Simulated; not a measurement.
**NbN (Fm-3m): from the cell to its phonons**

Wanted: phonon frequencies of NbN (Fm-3m) and what follows from them.

Main program and level: unnamed code; DFT PBEsol, scalar-relativistic, plane waves, PAW.

## 1. Starting point

It takes space group Fm-3m (No. 225, cubic). The conventional cell has a = 4.389 Å, b = 4.389 Å, c = 4.389 Å, α = 90.00°, β = 90.00°, γ = 90.00°. Nb has 6 N at 2.19 Å nearest. N has 6 Nb at 2.19 Å nearest. Farther neighbours and most contacts between anions are not listed.

## 2. Relaxation

The cell and atoms are relaxed, since residual forces and stress would shift the frequencies.

Input file input.yaml:

```yaml
crystal:
  lattice:
    - [0.0, 2.1945, 2.1945]
    - [2.1945, 0.0, 2.1945]
    - [2.1945, 2.1945, 0.0]
  atoms:
    - { symbol: Nb, position: [0.5, 0.5, 0.5] }
    - { symbol: "N", position: [0.0, 0.0, 0.0] }
kpoints:
  mp_grid: { grid: [20, 20, 20] }
hamiltonian:
  xc: pbesol
scf:
  occupations: { method: gaussian, width: 0.1 }
output:
  forces: true
  stress: true
  eigenvalues: true
relax:
  adjacent_minimum: "off"
  f_tol: 0.005
  max_steps: 80
  cell: { stress_tol: 0.05 }
```

Command:

```console
$ dft run input.yaml --threads 4 --pin off --max-ram 7168MiB --backend cpu --events-out ev --progress --plain --runs-dir out
```

Numbers of over 12 decimals in the logs are rounded to 6 here.

The log of the run:

```text
Engine: dft, aarch64-unknown-linux-gnu
Pseudopotentials: kind: paw
Pseudopotential: Nb, paw, valence charge 13, recommended cutoff 420 eV (normal), Nb.paw
Pseudopotential: N, paw, valence charge 5, recommended cutoff 420 eV (normal), N.paw
Functional definition: PBEsol
  exchange = pbesol_x
  correlation = pbesol_c
Crystal: 2 atoms, lattice volume = 21.137 Å³
Basis set: ecut = 420 eV, 411 PW (Γ), exchange–correlation on 48×48×48 points (8 copies of the dense FFT grid, shifted against one another)
Bands: 13, of which v1, the nominal top of the filled ones, is band 9 counted from 1 (8 counted from 0)
Symmetry: 48 space group operations
Space group: Fm-3m (ITA 225), of the structure as read, at distance tolerance 2.8e-5 Å
k-points: 256 of 8000
Non-local potential: Nb, projectors of the file, l = 0: 3, l = 1: 2, l = 2: 2, l = 3: 1
Non-local potential: N, projectors of the file, l = 0: 2, l = 1: 2, l = 2: 1
PAW form: soft (Blöchl's): semilocal exchange-correlation on the pseudo side does not see the compensation charge
PAW frozen core: Nb, regenerated for the run's functional, and the local potential with it (the file was generated under x = pbe(κ = 0.804, μ = 0.219515), c = pbe(β = 0.066725))
PAW frozen core: N, regenerated for the run's functional, and the local potential with it (the file was generated under x = pbe(κ = 0.804, μ = 0.219515), c = pbe(β = 0.066725))
PAW one-centre angular grid: Nb, 590 points (default); XC on 64 Gauss nodes
PAW one-centre angular grid: N, 110 points (default); XC on 64 Gauss nodes
Initial density: superposition of atomic densities (neutral atoms: chi_scale 0, normalization atom), corrected by the library's trained network
Initial wavefunctions: pseudopotential atomic-orbital guess
Functional: x = pbesol(κ = 0.804, μ = 0.123457), c = pbesol(β = 0.046)
SCF iter   1: F=—  HF=-4876.259788 eV  |F-HF|=—  |Δ(HF+E_count)|=         —  Δρ=1.17e-2  dr2=2.77e-2  ethr=1.77e-3  ⟨swp⟩=5.1  Hψ=38855  notcnv=0  defer=28
automatic band count: the SCF goes on with 17 bands, as 13 were too few: the levels above may hold too much charge
preconditioner: auto → none  [metal: Δε(μ)=0.011 eV  Ē_g=14.982 eV  σ=0.100 eV  W_gap=0.06  n_scr=8 (ndim 8)  ℏωp=25.5 eV  f_vac=0.000  D(μ)=0.99/eV (n_scr^D=14)  sad-step TF]
SCF iter   2: F=—  HF=-4876.255583 eV  |F-HF|=—  |Δ(HF+E_count)|=   4.21e-3  Δρ=7.48e-3  dr2=1.25e-2  ethr=1.54e-4  ⟨swp⟩=1.0  Hψ=6400  notcnv=0  defer=29
SCF iter   3: F=—  HF=-4876.252609 eV  |F-HF|=—  |Δ(HF+E_count)|=   2.97e-3  Δρ=7.61e-4  dr2=7.12e-5  ethr=6.92e-5  ⟨swp⟩=2.1  Hψ=4490  notcnv=0  defer=29
SCF iter   4: F=—  HF=-4876.252587 eV  |F-HF|=—  |Δ(HF+E_count)|=   2.22e-5  Δρ=1.19e-4  dr2=2.66e-6  ethr=3.95e-7  ⟨swp⟩=2.2  Hψ=5813  notcnv=0  defer=29
iter 5 did not close the SCF: its close was put off for the readings that it lacked (scf_convergence_deferred on its scf_iter line)
SCF iter   5: F=-4876.252587 eV  HF=-4876.252587 eV  |F-HF|=1.26e-8  |Δ(HF+E_count)|=   3.61e-7  Δρ=1.27e-5  dr2=1.97e-8  ethr=1.48e-8  ⟨swp⟩=2.4  Hψ=5018  notcnv=0  defer=29
SCF iter   6: F=-4876.252587 eV  HF=-4876.252587 eV  |F-HF|=8.00e-11  |Δ(HF+E_count)|=   4.10e-9  Δρ=1.07e-6  dr2=4.40e-11  ethr=1.09e-10  ⟨swp⟩=5.1  Hψ=18199  notcnv=0
SCF 1 converged in 6 iterations: F = -4876.252587 eV  dr2 = 4.40e-11
  greatest PAW one-centre occupation: 0.998 electrons in one spin orbital (limit 2), on the Nb atom at site 0 (counted from 0), in its partial waves of l = 0
relax step   1: F+E_penalty+E_count = -4876.25258691 eV  Δ(F+E_penalty+E_count) = +0.000e0 eV  max|allowed force component| = 1.229e-29 eV/Å  Δτ_max = 0.0000 Å  P = -1.995 GPa  Ω = 21.137 Å³  (6 SCF iters, dr2 threshold 1.00e-7 eV, accepted)
Crystal: 2 atoms, lattice volume = 20.968 Å³
Bands: 17, of which v1, the nominal top of the filled ones, is band 9 counted from 1 (8 counted from 0)
Initial density: handed on by an earlier stage of this run
Initial wavefunctions: those handed on with the density
iter 1 solved again at ethr=4.09e-6 eV; its pass at ethr=3.10e-3 eV (dr2=7.35e-4 eV) is discarded
SCF iter   1: F=—  HF=-4876.253907 eV  |F-HF|=—  |Δ(HF+E_count)|=         —  Δρ=1.79e-3  dr2=7.10e-4  ethr=4.09e-6  ⟨swp⟩=1.6  Hψ=22120  notcnv=0
preconditioner: auto → none  [metal: Δε(μ)=0.009 eV  Ē_g=15.125 eV  σ=0.100 eV  W_gap=0.05  n_scr=8 (ndim 8)  ℏωp=25.6 eV  f_vac=0.000  D(μ)=0.98/eV (n_scr^D=14)]
SCF iter   2: F=—  HF=-4876.253777 eV  |F-HF|=—  |Δ(HF+E_count)|=   1.30e-4  Δρ=7.62e-4  dr2=1.46e-4  ethr=3.95e-6  ⟨swp⟩=1.0  Hψ=4352  notcnv=0
SCF iter   3: F=—  HF=-4876.253746 eV  |F-HF|=—  |Δ(HF+E_count)|=   3.15e-5  Δρ=8.46e-5  dr2=9.66e-7  ethr=8.13e-7  ⟨swp⟩=1.1  Hψ=4454  notcnv=0
iter 4 did not close the SCF: its close was put off for the readings that it lacked (scf_convergence_deferred on its scf_iter line)
SCF iter   4: F=-4876.253746 eV  HF=-4876.253746 eV  |F-HF|=9.48e-9  |Δ(HF+E_count)|=   4.50e-8  Δρ=1.39e-5  dr2=2.46e-8  ethr=5.37e-9  ⟨swp⟩=2.4  Hψ=5752  notcnv=0
iter 5 did not close the SCF: its close was put off for the readings that it lacked (scf_convergence_deferred on its scf_iter line)
SCF iter   5: F=-4876.253746 eV  HF=-4876.253746 eV  |F-HF|=8.00e-11  |Δ(HF+E_count)|=  7.64e-10  Δρ=1.38e-6  dr2=7.23e-11  ethr=1.37e-10  ⟨swp⟩=2.6  Hψ=6643  notcnv=0
SCF iter   6: F=-4876.253746 eV  HF=-4876.253746 eV  |F-HF|=1.82e-12  |Δ(HF+E_count)|=  8.91e-11  Δρ=8.74e-8  dr2=7.45e-13  ethr=1.00e-12  ⟨swp⟩=1.0  Hψ=9894  notcnv=0
SCF 2 converged in 6 iterations: F = -4876.253746 eV  dr2 = 7.45e-13
relax step   2: F+E_penalty+E_count = -4876.25374557 eV  Δ(F+E_penalty+E_count) = -1.159e-3 eV  max|allowed force component| = 9.959e-30 eV/Å  Δτ_max = 0.0000 Å  P = +0.690 GPa  Ω = 20.968 Å³  energy of the carried Pulay correction = +4.612e-4 eV  (6 SCF iters, dr2 threshold 2.00e-7 eV, accepted)
Crystal: 2 atoms, lattice volume = 21.011 Å³
iter 1 solved again at ethr=2.74e-7 eV; its pass at ethr=3.10e-3 eV (dr2=4.92e-5 eV) is discarded
SCF iter   1: F=—  HF=-4876.253731 eV  |F-HF|=—  |Δ(HF+E_count)|=         —  Δρ=4.62e-4  dr2=4.75e-5  ethr=2.74e-7  ⟨swp⟩=1.0  Hψ=20944  notcnv=0
preconditioner: auto → none  [metal: Δε(μ)=0.002 eV  Ē_g=15.091 eV  σ=0.100 eV  W_gap=0.01  n_scr=8 (ndim 8)  ℏωp=25.6 eV  f_vac=0.000  D(μ)=0.99/eV (n_scr^D=14)]
SCF iter   2: F=—  HF=-4876.253721 eV  |F-HF|=—  |Δ(HF+E_count)|=   9.58e-6  Δρ=1.97e-4  dr2=9.81e-6  ethr=2.64e-7  ⟨swp⟩=1.0  Hψ=4352  notcnv=0
iter 3 did not close the SCF: its close was put off for the readings that it lacked (scf_convergence_deferred on its scf_iter line)
SCF iter   3: F=-4876.253719 eV  HF=-4876.253719 eV  |F-HF|=3.13e-8  |Δ(HF+E_count)|=   2.10e-6  Δρ=2.19e-5  dr2=6.55e-8  ethr=5.45e-8  ⟨swp⟩=1.1  Hψ=4450  notcnv=0
iter 4 did not close the SCF: its close was put off for the readings that it lacked (scf_convergence_deferred on its scf_iter line)
SCF iter   4: F=-4876.253719 eV  HF=-4876.253719 eV  |F-HF|=6.34e-10  |Δ(HF+E_count)|=   3.39e-9  Δρ=3.59e-6  dr2=1.65e-9  ethr=3.64e-10  ⟨swp⟩=2.3  Hψ=5664  notcnv=0
iter 5 did not close the SCF: its close was put off for the readings that it lacked (scf_convergence_deferred on its scf_iter line)
SCF iter   5: F=-4876.253719 eV  HF=-4876.253719 eV  |F-HF|=7.28e-12  |Δ(HF+E_count)|=  2.46e-11  Δρ=3.56e-7  dr2=4.77e-12  ethr=9.16e-12  ⟨swp⟩=2.6  Hψ=6667  notcnv=0
SCF iter   6: F=-4876.253719 eV  HF=-4876.253719 eV  |F-HF|=1.82e-12  |Δ(HF+E_count)|=  7.28e-12  Δρ=2.26e-8  dr2=4.77e-14  ethr=1.00e-12  ⟨swp⟩=1.0  Hψ=9728  notcnv=0
SCF 3 converged in 6 iterations: F = -4876.253719 eV  dr2 = 4.77e-14
relax step   3: F+E_penalty+E_count = -4876.25371924 eV  Δ(F+E_penalty+E_count) = +2.634e-5 eV  max|allowed force component| = 1.162e-29 eV/Å  Δτ_max = 0.0000 Å  P = -0.007 GPa  Ω = 21.011 Å³  energy of the carried Pulay correction = +3.430e-4 eV  (6 SCF iters, dr2 threshold 2.00e-7 eV, accepted)
Initial wavefunctions: pseudopotential atomic-orbital guess (no wavefunctions were taken with the density)
iter 1 solved again at ethr=4.86e-8 eV; its pass at ethr=3.10e-3 eV (dr2=8.76e-6 eV) is discarded
SCF iter   1: F=—  HF=-4876.253410 eV  |F-HF|=—  |Δ(HF+E_count)|=         —  Δρ=3.02e-5  dr2=3.31e-8  ethr=4.86e-8  ⟨swp⟩=3.0  Hψ=31640  notcnv=0
preconditioner: auto → none  [metal: Δε(μ)=0.003 eV  Ē_g=15.093 eV  σ=0.100 eV  W_gap=0.02  n_scr=8 (ndim 8)  ℏωp=25.6 eV  f_vac=0.000  D(μ)=0.99/eV (n_scr^D=14)]
SCF iter   2: F=—  HF=-4876.253409 eV  |F-HF|=—  |Δ(HF+E_count)|=   1.16e-6  Δρ=1.40e-5  dr2=5.19e-9  ethr=1.84e-10  ⟨swp⟩=2.3  Hψ=6082  notcnv=0
SCF iter   3: F=—  HF=-4876.253409 eV  |F-HF|=—  |Δ(HF+E_count)|=   7.60e-9  Δρ=1.52e-6  dr2=7.03e-11  ethr=2.88e-11  ⟨swp⟩=2.0  Hψ=5422  notcnv=0
iter 4 did not close the SCF: its close was put off for the readings that it lacked (scf_convergence_deferred on its scf_iter line)
SCF iter   4: F=-4876.253409 eV  HF=-4876.253409 eV  |F-HF|=9.09e-13  |Δ(HF+E_count)|=  1.20e-10  Δρ=1.44e-7  dr2=2.41e-12  ethr=1.00e-12  ⟨swp⟩=2.0  Hψ=5724  notcnv=0
iter 5 did not close the SCF: its close was put off for the readings that it lacked (scf_convergence_deferred on its scf_iter line)
SCF iter   5: F=-4876.253409 eV  HF=-4876.253409 eV  |F-HF|=9.09e-13  |Δ(HF+E_count)|=  9.09e-13  Δρ=2.54e-8  dr2=6.18e-14  ethr=1.00e-12  ⟨swp⟩=1.0  Hψ=4352  notcnv=0
iter 6 did not close the SCF: its close was put off for the readings that it lacked (scf_convergence_deferred on its scf_iter line)
SCF iter   6: F=-4876.253409 eV  HF=-4876.253409 eV  |F-HF|=9.09e-13  |Δ(HF+E_count)|=  9.09e-13  Δρ=3.48e-9  dr2=2.25e-15  ethr=1.00e-12  ⟨swp⟩=1.0  Hψ=4352  notcnv=0
iter 7 did not close the SCF: its close was put off for the readings that it lacked (scf_convergence_deferred on its scf_iter line)
SCF iter   7: F=-4876.253409 eV  HF=-4876.253409 eV  |F-HF|=1.82e-12  |Δ(HF+E_count)|=  1.82e-12  Δρ=6.95e-10  dr2=6.85e-17  ethr=1.00e-12  ⟨swp⟩=1.0  Hψ=4352  notcnv=0
SCF iter   8: F=-4876.253409 eV  HF=-4876.253409 eV  |F-HF|=2.73e-12  |Δ(HF+E_count)|=    0.00e0  Δρ=5.61e-11  dr2=6.88e-19  ethr=1.00e-12  ⟨swp⟩=1.1  Hψ=9752  notcnv=0
SCF 4 converged in 8 iterations: F = -4876.253409 eV  dr2 = 6.88e-19
relax step   4: F+E_penalty+E_count = -4876.25340890 eV  Δ(F+E_penalty+E_count) = +3.103e-4 eV  max|allowed force component| = 1.228e-29 eV/Å  Δτ_max = 0.0000 Å  P = -0.032 GPa  Ω = 21.011 Å³  stress off target by 3.20e-2 GPa  SCF on the basis re-selected at this cell (its energy is not comparable with the rows above)  (8 SCF iters)
basis re-selected at this cell: Δ(F+E_penalty+E_count) = +3.103e-4 eV, ΔP = -0.025 GPa vs the last step (what re-selecting the basis moved, of the pressure what is left beyond the Pulay correction that the steps carried, after the strain that the cell walked since its last selection, with what the two solves' SCF thresholds leave and, on support functions, any second-order correction that the steps lacked; it is no m [...]
SCF converged after 8 iterations
Free energy (F): -4876.253409 eV
Harris-Foulkes:  -4876.253409 eV  (|F-HF|=2.73e-12)
Internal energy: -4876.248482 eV  (E = F + TS)
E sigma→0 (E₀):  -4876.250946 eV
Entropy (-TS):   -0.004927 eV (-2.463 meV/atom)
Fermi energy:    20.646510 eV
--- Per-component energies (eV) ---
  E_band       = -8.252323
  E_kinetic    = 528.797223
  E_local      = -716.434054  (includes V_loc(G=0)·N_el)
  E_nonlocal   = 165.562120
  E_hartree    = 215.924682
  E_xc         = -235.791630
  E_vxc        = -290.950911  (∫ρ·V_xc dr)
  E_paw        = -3139.668169  (= ΣΔE_a)
  E_vpaw       = -127.076160  (= ΣTr[D̂ρ^β])
  E_aug_tail   = 0.000096  (compensation charges beyond the density's cutoff)
  E_ewald      = -1694.855558
  E_core_change = 0.216808  (= ΣΔE_core)
  E_smearing   = -0.004927  (= −TS)
  E_closure    = 0.000000  (closes the sum)
  Σ components = -4876.253409   (vs F -4876.253409, Δ=0.00e0)
--- Forces (eV/Å), atoms counted from 1 ---
  atom   1  Nb     0.00000000     0.00000000    -0.00000000
  atom   2  N     -0.00000000     0.00000000     0.00000000
  max |Σ_I F_I| component: 2.38e-29 eV/Å
--- Stress (GPa, compression-positive) ---
       -0.032027       0.000000      -0.000000
        0.000000      -0.032027       0.000000
       -0.000000       0.000000      -0.032027
  P = ⅓ Tr σ = -0.0320 GPa (-0.320 kbar)
--- Band table (eV; the first three rows and the last of 256) ---
  k-point 0: bands = [... 5 lower, 17.3164, 17.3164, 17.3164, 18.6180, 18.6180, 18.6180, 20.5039, 20.5039, ... 4 higher]
  k-point 1: bands = [... 5 lower, 16.9836, 17.0611, 17.0611, 18.7220, 18.7220, 18.8084, 20.7791, 20.7791, ... 4 higher]
  k-point 2: bands = [... 5 lower, 16.2822, 16.5116, 16.5116, 18.9550, 18.9550, 19.1293, 21.4624, 21.4624, ... 4 higher]
  k-point 255: bands = [... 5 lower, 13.9106, 14.6060, 14.6060, 20.5636, 20.5636, 23.5591, 24.2163, 25.3074, ... 4 higher]
--- Relaxed structure (3 steps of the walk, 3 accepted, 1 SCFs on fresh bases) ---
  F+E_penalty+E_count = -4876.25340890 eV   max|allowed force component| = 1.228e-29 eV/Å   (the final SCF, on the basis selected at the relaxed cell)
  cell:  # Å, volume = 21.0110 Å³
    - [0, 2.190140, 2.190140]
    - [2.190140, 0, 2.190140]
    - [2.190140, 2.190140, 0]
  atoms:
    - { symbol: Nb, position: [0.5, 0.5, 0.5] }
    - { symbol: N, position: [0, 0, 0] }
```

It took 4.9 s on 4 threads of Arm Neoverse V2, shared host; peak memory 0.4 GiB; 18 s of CPU time.

Relaxation path:

```
step  energy less that of the first step (eV)  largest force component (eV/Å)  pressure (GPa)  volume (Å³)
   1                                   0.0000                          0.0000           -1.99        21.14
   2                                  -0.0012                          0.0000            0.69        20.97
   3                                  -0.0011                          0.0000           -0.01        21.01
  4*                                  -0.0008                          0.0000           -0.03        21.01
```

Relaxation steps marked * repeat the geometry before them on a plane-wave basis chosen anew for their cell, so energy and pressure can jump there.

The run keeps the 48 symmetry operations that it works with, so distortions that break them were not tested.

```csv
"conventional cell, symmetrised",before,after,change
a (Å),4.389,4.380,-0.2 %
b (Å),4.389,4.380,-0.2 %
c (Å),4.389,4.380,-0.2 %
volume (Å³/atom),10.57,10.51,-0.6 %
```

The relaxed structure:

```xyz
2
Lattice="0.0000 2.1901 2.1901 2.1901 0.0000 2.1901 2.1901 2.1901 0.0000" Properties=species:S:1:pos:R:3 pbc="T T T"
Nb    2.1901    2.1901    2.1901
N     0.0000    0.0000    0.0000
```

This step gave:

- pressure: -0.03203 GPa
- volume per atom: 10.51 Å³
- gap on the k-mesh: 0 eV

In this step the volume went from 10.57 to 10.51 Å³/atom.

## 3. Tight relaxation

Phonons need a cell at rest on their own settings, so the relaxation is repeated with tight tolerances on forces and stress on the k mesh and occupations of the first response run.

Input file input.yaml:

```yaml
crystal:
  lattice:
    - [0.0, 2.1901401893, 2.1901401893]
    - [2.1901401893, 0.0, 2.1901401893]
    - [2.1901401893, 2.1901401893, 0.0]
  atoms:
    - { symbol: Nb, position: [0.5, 0.5, 0.5] }
    - { symbol: "N", position: [0.0, 0.0, 0.0] }
kpoints:
  mp_grid: { grid: [20, 20, 20] }
hamiltonian:
  xc: pbesol
scf:
  occupations: { method: methfessel_paxton, width: 0.2 }
output:
  forces: true
  stress: true
  eigenvalues: true
  write_density: true
  write_potential: true
  elf: true
  volumetric_format: npy
relax:
  adjacent_minimum: "off"
  f_tol: 0.001
  max_steps: 60
  cell: { stress_tol: 0.01 }
```

The log of the run:

```text
[...]
Crystal: 2 atoms, lattice volume = 21.011 Å³
Basis set: ecut = 420 eV, 411 PW (Γ), exchange–correlation on 48×48×48 points (8 copies of the dense FFT grid, shifted against one another)
Bands: 13, of which v1, the nominal top of the filled ones, is band 9 counted from 1 (8 counted from 0)
Symmetry: 48 space group operations
[...]
k-points: 256 of 8000
[...]
k-point 255: bands = [... 5 lower, 13.9137, 14.6095, 14.6095, 20.5677, 20.5677, 23.5638, 24.2216, 25.3126, ... 4 higher]
--- Relaxed structure (3 steps of the walk, 3 accepted, 1 SCFs on fresh bases) ---
[...]
cell:  # Å, volume = 21.0071 Å³
    - [0, 2.190007, 2.190007]
    - [2.190007, 0, 2.190007]
    - [2.190007, 2.190007, 0]
  atoms:
    - { symbol: Nb, position: [0.500000, 0.500000, 0.500000] }
    - { symbol: N, position: [0, 0, 0] }
[key lines of the parts left out:]
SCF converged after 4 iterations
Free energy (F): -4876.251233 eV
Fermi energy:    20.654375 eV
P = ⅓ Tr σ = -0.0008 GPa (-0.008 kbar)
```

Elapsed: 4.7 s, on 4 threads; peak memory 0.4 GiB; 17 s of CPU time.

Little changed from the start: no atom moved by 0.005 Å and no cell edge by 0.1 %.

Numbers from this step:

```yaml
pressure: -7.80e-4 GPa
volume_per_atom: 10.50 Å³
```

Electrostatic potential energy in the ac plane of the conventional cell at fractional y = 0.000, with atoms of Nb and N within 0.2 Å of it. With pseudopotentials it is smooth inside the atoms' cores, unlike the true potential.

Ten even steps from '_' (-65 eV) to '@' (18 eV), each cell a mean:
```
::++%%@@##--____..++%%@@##--
**%%@@@@%%++--::==##@@@@@@##
@@@@@@@@@@%%##**##@@@@@@@@@@
%%%%@@@@@@@@@@@@@@@@@@@@@@%%
==**%%@@@@@@%%%%@@@@@@@@##++
__::**%%@@%%++==**@@@@##==..
____==%%@@**::..==%%@@**::__
__..++%%@@##--::++%%@@##--__
::==##@@@@@@##**%%@@@@%%++--
**##@@@@@@@@@@@@@@@@@@@@%%##
@@@@@@@@@@@@%%%%%%@@@@@@@@@@
%%@@@@@@@@##++==**%%@@@@@@%%
==**@@@@##==..__::**%%@@%%++
..==%%@@**::______==%%@@**::
```
Columns run along a (4.4 Å; values clipped at the 3rd and 97th percentile), rows up along c (4.4 Å), edges of the conventional cell, whose origin can differ from the input's. Atoms in or near the plane, at fractional coordinates: Nb at (0.50, 0.00), Nb at (0.00, 0.50), N at (0.00, 0.00), N at (0.50, 0.50).

ELF in the ac plane of the conventional cell at fractional y = 0.000, with atoms of Nb and N within 0.2 Å of it. It is the smooth field of the valence electrons, not physical close to the nuclei.

Ten even steps from '0' (0.18) to '9' (0.76), each cell a mean:
```
38923865961595
99711688840499
55300133200145
11000122210001
75203799851046
79515987982289
17715930792385
59615953892386
88404999971168
32001455530013
22100011100012
98510467520379
79822897951598
07923851771593
```
Columns run along a (4.4 Å), rows up along c (4.4 Å), edges of the conventional cell, whose origin can differ from the input's. Atoms in or near the plane, at fractional coordinates: Nb at (0.50, 0.00), Nb at (0.00, 0.50), N at (0.00, 0.00), N at (0.50, 0.50).

Valence density in the ac plane of the conventional cell at fractional y = 0.000, with atoms of Nb and N within 0.2 Å of it. It is the smooth field of the valence electrons, not physical close to the nuclei.

Ten even steps from '_' (0.2 e/Å³) to '@' (5.0 e/Å³), each cell a mean:
```
**==..__..**@@@@%%--____::++
--::______--**##==..____..::
..__________..::..__________
..__________________________
==::..______..::..______..--
@@##::____::==++--..__..==%%
@@@@==....--****++::__::##@@
@@%%--____::++**==..__..**@@
##==..____..::--::______--**
::..__________..__________..
______________..____________
::..______..--==::..______..
++--..__..==%%@@##::____::==
**++::__::##@@@@@@==....--**
```
Columns run along a (4.4 Å), rows up along c (4.4 Å), edges of the conventional cell, whose origin can differ from the input's. Atoms in or near the plane, at fractional coordinates: Nb at (0.50, 0.00), Nb at (0.00, 0.50), N at (0.00, 0.00), N at (0.50, 0.50).

The forces vanish by symmetry and the pressure is -0.001 GPa, within the tolerances set. The cell now holds 10.50 Å³/atom.

(Continued in part 2 of 2.)

[Logs are printed without paths, hosts, clocks, repeated set-up lines and the standing remarks that a program may print on its own settings, such as how far it seeks lower states.]

[Hosts, paths, dates, database ids (printed as entryN), source tags and the programs' standing remarks are cut or masked in the printed files.]
